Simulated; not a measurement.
Rows from a G0W0 calculation on GaSe (layers cut from the bulk crystal) (G0W0 on PBEsol, plane waves, PAW; PAW set soft_1; 6×6×1 mesh, 1008 empty bands, screening to 70 eV, PAW set soft_1 files), in eV. Spin-orbit coupling is left out.

| row | k | band | start | Σx | Σc at the solution | Vxc |
| --- | --- | --- | --- | --- | --- | --- |
| A | (0.000, -0.500, 0.000) | c2 | -3.840 | -8.520 | -3.358 | -12.303 |
| B | Γ | v1 | -5.224 | -16.216 | 1.007 | -14.930 |
| C | Γ | c1 | -3.827 | -10.875 | -3.310 | -14.859 |
| D | Γ | c2 | -3.389 | -10.908 | -3.295 | -14.921 |
| E | (0.000, -0.500, 0.000) | c1 | -3.894 | -9.275 | -3.357 | -13.187 |
| F | (0.000, -0.500, 0.000) | v1 | -7.034 | -15.756 | 1.656 | -13.592 |

**Question.** Give the quasiparticle energies and the shift of each level.

The quasiparticle equation reads E = start + Σx + Σc(E) − Vxc.

| row | E (eV) | shift (eV) |
| --- | --- | --- |
| A | -3.415 | +0.425 |
| B | -5.503 | −0.279 |
| C | -3.153 | +0.674 |
| D | -2.670 | +0.719 |
| E | -3.339 | +0.555 |
| F | -7.543 | −0.508 |

The gap over the computed points goes from 1.33 eV to 2.09 eV.

Limits: not at the basis limit; coarse mesh for a sheet; no spin-orbit coupling.

Measured cost of this study's runs, whether or not they are used above (GaSe, 4 to 12 atoms, cutoff 420 eV), all on 1 × NVIDIA H100 80GB HBM3 (shared by up to 6 runs) with 3 threads of AMD EPYC 7R13 (Zen 3), shared host:

| run | level | k-mesh | empty bands | screening cutoff | frequencies | runs | wall time |
| --- | --- | --- | --- | --- | --- | --- | --- |
| SCF and bands | PBEsol | 6×6×1 | – | – | – | 3 | 10 to 15 s each |
| SCF | PBEsol | 9×9×1 | – | – | – | 3 | 8.3 to 17 s each |
| G0W0 | PBEsol | 6×6×1 | 207 to 1008 | 38 eV to 70 eV | contour deformation | 6 | 19 s to 2.2 min each |
| SCF and bands | HSE06 | 6×6×1 | – | – | – | 3 | 32 s to 2.8 min each |
| SCF and bands | PBEsol, spin-orbit | 6×6×1 | – | – | – | 3 | 5.9 to 18 s each |

[Runs of the session that timed out or met a known fault of the program may be left out.]

[Cells called generated may have been cut or substituted from an entry of the Crystallography Open Database or the Materials Project.]

[Hosts, paths, dates, database ids (printed as entryN), source tags and the programs' standing remarks are cut or masked in the printed files.]
